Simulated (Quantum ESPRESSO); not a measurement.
## Grüneisen parameters and expansion of ScF3 (Pm-3m)

Aim: how the vibrations of ScF3 shift with volume, and the expansion that follows.

Measurements to reproduce:
- volume expansion coefficient -24 1e-6/K near room temperature (given in “Descriptors for thermal expansion in solids”, 2017, arXiv:1701.03966)

Main program and level: Quantum ESPRESSO 7.5; DFT LDA, scalar-relativistic, plane waves, GBRV ultrasoft pseudopotentials.

## 1. Starting point

It takes space group Pm-3m (No. 221, cubic). Conventional cell: a = 4.012 Å, b = 4.012 Å, c = 4.012 Å, α = 90.00°, β = 90.00°, γ = 90.00°. Nearest to Sc lie 6 F at 2.01 Å. Nearest to F lie 2 Sc at 2.01 Å. Farther neighbours and most contacts between anions are not listed.

## 2. Probe on a coarse mesh

A cheap single point shows whether the cell is a metal or an insulator and how far it is from rest; that sets the k-mesh and the occupations of what follows.

File probe.in:

```
&control
   calculation = 'scf'
   prefix = 'x'
   outdir = './tmp'
   pseudo_dir = './pseudo'
   tprnfor = .true.
   tstress = .true.
   verbosity = 'high'
/
&system
   ibrav = 0
   nat = 4
   ntyp = 2
   ecutwfc = 45.0
   ecutrho = 270.0
   occupations = 'smearing'
   smearing = 'gaussian'
   degauss = 0.01
/
&electrons
   conv_thr = 1.0d-07
   mixing_beta = 0.7
   electron_maxstep = 100
/
ATOMIC_SPECIES
 Sc     44.9559  Sc.upf
 F      18.9984  F.upf
CELL_PARAMETERS angstrom
     4.012450000    0.000000000    0.000000000
     0.000000000    4.012450000    0.000000000
     0.000000000    0.000000000    4.012450000
ATOMIC_POSITIONS crystal
 Sc     0.000000000   0.000000000   0.000000000
 F      0.500000000   0.000000000   0.000000000
 F      0.000000000   0.500000000   0.000000000
 F      0.000000000   0.000000000   0.500000000
K_POINTS automatic
 4 4 4 0 0 0
```

Run with:

```bash
$ OMP_NUM_THREADS=1 mpirun -n 8 pw.x -nk 8 -in probe.in > probe.out
```

What it wrote:

```text
Program PWSCF v.7.5

     This program is part of the open-source Quantum ESPRESSO suite
     for quantum simulation of materials; please cite
         "P. Giannozzi et al., J. Phys.:Condens. Matter 21 395502 (2009);
         "P. Giannozzi et al., J. Phys.:Condens. Matter 29 465901 (2017);
         "P. Giannozzi et al., J. Chem. Phys. 152 154105 (2020);
     in publications or presentations arising from this work. More details at

     Message from routine setup:
     using ibrav=0 with symmetry is DISCOURAGED, use correct ibrav instead

     G-vector sticks info
     --------------------
     sticks:   dense  smooth     PW     G-vecs:    dense   smooth      PW
     Sum        1229     829    249                32675    17845    2969

     Using Slab Decomposition

     bravais-lattice index     =            0
     lattice parameter (alat)  =       7.5824  a.u.
     unit-cell volume          =     435.9388 (a.u.)^3
     number of atoms/cell      =            4
     number of atomic types    =            2
     number of electrons       =        32.00
     number of Kohn-Sham states=           20
     kinetic-energy cutoff     =      45.0000  Ry
     charge density cutoff     =     270.0000  Ry
     scf convergence threshold =      1.0E-07
     mixing beta               =       0.7000
     number of iterations used =            8  plain     mixing
     Exchange-correlation=  SLA  PZ   NOGX NOGC
                           (   1   1   0   0   0   0   0)

     celldm(1)=   7.582432  celldm(2)=   0.000000  celldm(3)=   0.000000
     celldm(4)=   0.000000  celldm(5)=   0.000000  celldm(6)=   0.000000

     crystal axes: (cart. coord. in units of alat)
               a(1) = (   1.000000   0.000000   0.000000 )
               a(2) = (   0.000000   1.000000   0.000000 )
               a(3) = (   0.000000   0.000000   1.000000 )

     reciprocal axes: (cart. coord. in units 2 pi/alat)
               b(1) = (  1.000000  0.000000  0.000000 )
               b(2) = (  0.000000  1.000000  0.000000 )
               b(3) = (  0.000000  0.000000  1.000000 )

     PseudoPot. # 1 for Sc read from file:
     ./pseudo/Sc.upf
     Pseudo is Ultrasoft + core correction, Zval = 11.0
     Using radial grid of  849 points,  6 beta functions with:
                l(1) =   0
                l(2) =   0
                l(3) =   1
                l(4) =   1
                l(5) =   2
                l(6) =   2
     Q(r) pseudized with  6 coefficients,  rinner =    1.200   1.200   1.200
                                                       1.200   1.200

     PseudoPot. # 2 for F  read from file:
     ./pseudo/F.upf
     Pseudo is Ultrasoft, Zval =  7.0
     Using radial grid of  799 points,  4 beta functions with:
                l(1) =   0
                l(2) =   0
                l(3) =   1
                l(4) =   1
     Q(r) pseudized with  8 coefficients,  rinner =    0.950   0.950   0.950

     atomic species   valence    mass     pseudopotential
     Sc               11.00    44.95590     Sc( 1.00)
     F                 7.00    18.99840     F ( 1.00)

     48 Sym. Ops., with inversion, found

                                    s                        frac. trans.

      isym =  1     identity

 cryst.   s( 1) = (     1          0          0      )
                  (     0          1          0      )
                  (     0          0          1      )

 cart.    s( 1) = (  1.0000000  0.0000000  0.0000000 )
                  (  0.0000000  1.0000000  0.0000000 )
                  (  0.0000000  0.0000000  1.0000000 )

      isym =  2     180 deg rotation - cart. axis [0,0,1]

 cryst.   s( 2) = (    -1          0          0      )
                  (     0         -1          0      )
                  (     0          0          1      )

 cart.    s( 2) = ( -1.0000000  0.0000000  0.0000000 )
                  (  0.0000000 -1.0000000  0.0000000 )
                  (  0.0000000  0.0000000  1.0000000 )

      isym =  3     180 deg rotation - cart. axis [0,1,0]

 cryst.   s( 3) = (    -1          0          0      )
                  (     0          1          0      )
                  (     0          0         -1      )

 cart.    s( 3) = ( -1.0000000  0.0000000  0.0000000 )
                  (  0.0000000  1.0000000  0.0000000 )
                  (  0.0000000  0.0000000 -1.0000000 )

      isym =  4     180 deg rotation - cart. axis [1,0,0]

 cryst.   s( 4) = (     1          0          0      )
                  (     0         -1          0      )
                  (     0          0         -1      )

 cart.    s( 4) = (  1.0000000  0.0000000  0.0000000 )
                  (  0.0000000 -1.0000000  0.0000000 )
                  (  0.0000000  0.0000000 -1.0000000 )

      isym =  5     180 deg rotation - cart. axis [1,1,0]

 cryst.   s( 5) = (     0          1          0      )
[...]
cart.    s( 5) = (  0.0000000  1.0000000  0.0000000 )
[...]
isym =  6     180 deg rotation - cart. axis [1,-1,0]

 cryst.   s( 6) = (     0         -1          0      )
[...]
cart.    s( 6) = (  0.0000000 -1.0000000  0.0000000 )
[...]
isym =  7      90 deg rotation - cart. axis [0,0,-1]

 cryst.   s( 7) = (     0         -1          0      )
[...]
cart.    s( 7) = (  0.0000000  1.0000000  0.0000000 )
[...]
isym =  8      90 deg rotation - cart. axis [0,0,1]

 cryst.   s( 8) = (     0          1          0      )
[...]
cart.    s( 8) = (  0.0000000 -1.0000000  0.0000000 )
[...]
isym =  9     180 deg rotation - cart. axis [1,0,1]

 cryst.   s( 9) = (     0          0          1      )
[...]
cart.    s( 9) = (  0.0000000  0.0000000  1.0000000 )
[...]
isym = 10     180 deg rotation - cart. axis [-1,0,1]

 cryst.   s(10) = (     0          0         -1      )
[...]
cart.    s(10) = (  0.0000000  0.0000000 -1.0000000 )
[...]
isym = 11      90 deg rotation - cart. axis [0,1,0]

 cryst.   s(11) = (     0          0         -1      )
[...]
cart.    s(11) = (  0.0000000  0.0000000  1.0000000 )
[...]
isym = 12      90 deg rotation - cart. axis [0,-1,0]

 cryst.   s(12) = (     0          0          1      )
[...]
cart.    s(12) = (  0.0000000  0.0000000 -1.0000000 )
[...]
isym = 13     180 deg rotation - cart. axis [0,1,1]

[...]
occupation numbers
     1.0000   1.0000   1.0000   1.0000   1.0000   1.0000   1.0000   1.0000
     1.0000   1.0000   1.0000   1.0000   1.0000   1.0000   1.0000   1.0000
     0.0000   0.0000   0.0000   0.0000

          k = 0.0000 0.2500 0.2500 (  2213 PWs)   bands (ev):

   -46.0087 -25.2105 -25.2075 -24.9760 -20.1408 -19.6953 -19.6213  -3.0054
    -2.9568  -2.2621  -2.2488  -1.5269  -1.4958  -1.4595  -1.4114  -1.0016
     6.0343   6.0595   6.4137   7.6924

     occupation numbers
     1.0000   1.0000   1.0000   1.0000   1.0000   1.0000   1.0000   1.0000
     1.0000   1.0000   1.0000   1.0000   1.0000   1.0000   1.0000   1.0000
     0.0000   0.0000   0.0000   0.0000

          k = 0.0000 0.2500-0.5000 (  2210 PWs)   bands (ev):

[...]
6.0661   6.5059   6.8202   7.8208

     occupation numbers
[...]
0.0000   0.0000   0.0000   0.0000

          k = 0.0000-0.5000-0.5000 (  2216 PWs)   bands (ev):

[...]
6.5248   6.5248   7.1727   8.0133

     occupation numbers
[...]
0.0000   0.0000   0.0000   0.0000

          k = 0.2500 0.2500 0.2500 (  2223 PWs)   bands (ev):

[...]
6.3996   6.4477   6.4477   8.7372

     occupation numbers
[...]
0.0000   0.0000   0.0000   0.0000

          k = 0.2500 0.2500-0.5000 (  2232 PWs)   bands (ev):

[...]
6.4500   6.8223   6.8549   8.7479

     occupation numbers
[...]
0.0000   0.0000   0.0000   0.0000

          k = 0.2500-0.5000-0.5000 (  2224 PWs)   bands (ev):

   -46.0010 -25.4061 -25.4061 -25.2011 -19.6603 -19.2216 -19.2216  -3.7569
    -3.6759  -2.9709  -2.8780  -2.5748  -2.5748  -0.9119  -0.9119  -0.6426
     6.8579   6.8579   7.1952   9.1244

     occupation numbers
     1.0000   1.0000   1.0000   1.0000   1.0000   1.0000   1.0000   1.0000
     1.0000   1.0000   1.0000   1.0000   1.0000   1.0000   1.0000   1.0000
     0.0000   0.0000   0.0000   0.0000

          k =-0.5000-0.5000-0.5000 (  2272 PWs)   bands (ev):

   -45.9984 -25.4032 -25.4032 -25.4032 -19.2190 -19.2190 -19.2190  -3.7866
    -3.6722  -3.6722  -2.9431  -2.9431  -2.9431  -0.6401  -0.6401  -0.6401
     7.2200   7.2200   7.2200  10.1538

     occupation numbers
     1.0000   1.0000   1.0000   1.0000   1.0000   1.0000   1.0000   1.0000
     1.0000   1.0000   1.0000   1.0000   1.0000   1.0000   1.0000   1.0000
     0.0000   0.0000   0.0000   0.0000

     the Fermi energy is     4.1533 ev

!    total energy              =    -240.66823196 Ry
     estimated scf accuracy    <       0.00000005 Ry
     smearing contrib. (-TS)   =      -0.00000000 Ry
     internal energy E=F+TS    =    -240.66823196 Ry

     The total energy is F=E-TS. E is the sum of the following terms:
     one-electron contribution =    -165.45097873 Ry
     hartree contribution      =      94.15736619 Ry
     xc contribution           =     -40.65894711 Ry
     ewald contribution        =    -128.71567231 Ry

     convergence has been achieved in   7 iterations

     Forces acting on atoms (cartesian axes, Ry/au):

     atom    1 type  1   force =     0.00000000    0.00000000    0.00000000
     atom    2 type  2   force =     0.00000000    0.00000000    0.00000000
     atom    3 type  2   force =     0.00000000    0.00000000    0.00000000
     atom    4 type  2   force =     0.00000000    0.00000000    0.00000000
     The non-local contrib.  to forces
     atom    1 type  1   force =     0.00000000    0.00000000    0.00000000
     atom    2 type  2   force =     0.00000000    0.00000000    0.00000000
     atom    3 type  2   force =     0.00000000    0.00000000    0.00000000
     atom    4 type  2   force =     0.00000000    0.00000000    0.00000000
     The ionic contribution  to forces
     atom    1 type  1   force =    -0.00000000   -0.00000000   -0.00000000
     atom    2 type  2   force =     0.00000000   -0.00000000   -0.00000000
     atom    3 type  2   force =    -0.00000000    0.00000000   -0.00000000
     atom    4 type  2   force =    -0.00000000   -0.00000000    0.00000000
     The local contribution  to forces
     atom    1 type  1   force =     0.00000000   -0.00000000    0.00000000
     atom    2 type  2   force =     0.00000000    0.00000000    0.00000000
     atom    3 type  2   force =     0.00000000    0.00000000    0.00000000
     atom    4 type  2   force =     0.00000000    0.00000000    0.00000000
     The core correction contribution to forces
[...]
The Hubbard contrib.    to forces
     atom    1 type  1   force =     0.00000000    0.00000000    0.00000000
     atom    2 type  2   force =     0.00000000    0.00000000    0.00000000
     atom    3 type  2   force =     0.00000000    0.00000000    0.00000000
     atom    4 type  2   force =     0.00000000    0.00000000    0.00000000
     The SCF correction term to forces
     atom    1 type  1   force =    -0.00000000    0.00000000   -0.00000000
     atom    2 type  2   force =    -0.00000000   -0.00000000   -0.00000000
     atom    3 type  2   force =    -0.00000000   -0.00000000   -0.00000000
     atom    4 type  2   force =    -0.00000000   -0.00000000   -0.00000000

     Total force =     0.000000     Total SCF correction =     0.000000

     Computing stress (Cartesian axis) and pressure

          total   stress  (Ry/bohr**3)                   (kbar)     P=      -29.30
  -0.00019915   0.00000000   0.00000000          -29.30        0.00        0.00
   0.00000000  -0.00019915   0.00000000            0.00      -29.30        0.00
   0.00000000   0.00000000  -0.00019915            0.00        0.00      -29.30

     kinetic stress (kbar)  14682.82      0.00      0.00
                                0.00  14682.82      0.00
                                0.00      0.00  14682.82

     local   stress (kbar)  -9579.54     -0.00      0.00
                               -0.00  -9579.54      0.00
                                0.00      0.00  -9579.54

     nonloc. stress (kbar)   3023.26      0.00      0.00
                                0.00   3023.26      0.00
                                0.00      0.00   3023.26

     hartree stress (kbar)  10590.96     -0.00      0.00
                               -0.00  10590.96     -0.00
                                0.00     -0.00  10590.96

     exc-cor stress (kbar)  -3874.19      0.00      0.00
                                0.00  -3874.19      0.00
                                0.00      0.00  -3874.19

     corecor stress (kbar)   -394.47     -0.00      0.00
                               -0.00   -394.47     -0.00
                                0.00     -0.00   -394.47

     ewald   stress (kbar) -14478.13     -0.00      0.00
                               -0.00 -14478.13      0.00
                                0.00      0.00 -14478.13

     hubbard stress (kbar)      0.00      0.00      0.00
                                0.00      0.00      0.00
                                0.00      0.00      0.00

     DFT-D   stress (kbar)      0.00      0.00      0.00
[...]
XDM     stress (kbar)      0.00      0.00      0.00
[...]
dft-nl  stress (kbar)      0.00      0.00      0.00
                                0.00      0.00      0.00
                                0.00      0.00      0.00

     TS-vdW  stress (kbar)      0.00      0.00      0.00
                                0.00      0.00      0.00
                                0.00      0.00      0.00

     MDB     stress (kbar)      0.00      0.00      0.00
                                0.00      0.00      0.00
                                0.00      0.00      0.00

     3D-RISM stress (kbar)      0.00      0.00      0.00
                                0.00      0.00      0.00
                                0.00      0.00      0.00

     Writing all to output data dir ./tmp/x.save/ :
     XML data file, charge density, pseudopotentials, collected wavefunctions

   JOB DONE.
```

The job ended after 2.5 s (8 MPI ranks of Arm Neoverse V1, shared host; 19 s of CPU time).

A gap read on the k-mesh alone can miss the band edges.

This step gave:

```
volume per atom   : 16.15 Å³
pressure          : -2.93 GPa
gap on the k-mesh : 6.207 eV
```

The start is under -2.9 GPa at this level and looks like an insulator or semiconductor on this mesh.

(Continued in part 2 of 8.)

[Logs are printed without paths, hosts, clocks, repeated set-up lines and the standing remarks that a program may print on its own settings, such as how far it seeks lower states.]

[Hosts, paths, dates, database ids (printed as entryN), source tags and the programs' standing remarks are cut or masked in the printed files.]

[A step with changed settings may run another functional than the one named; its input shows which.]

[Of the runs on displaced cells, only some may be shown.]
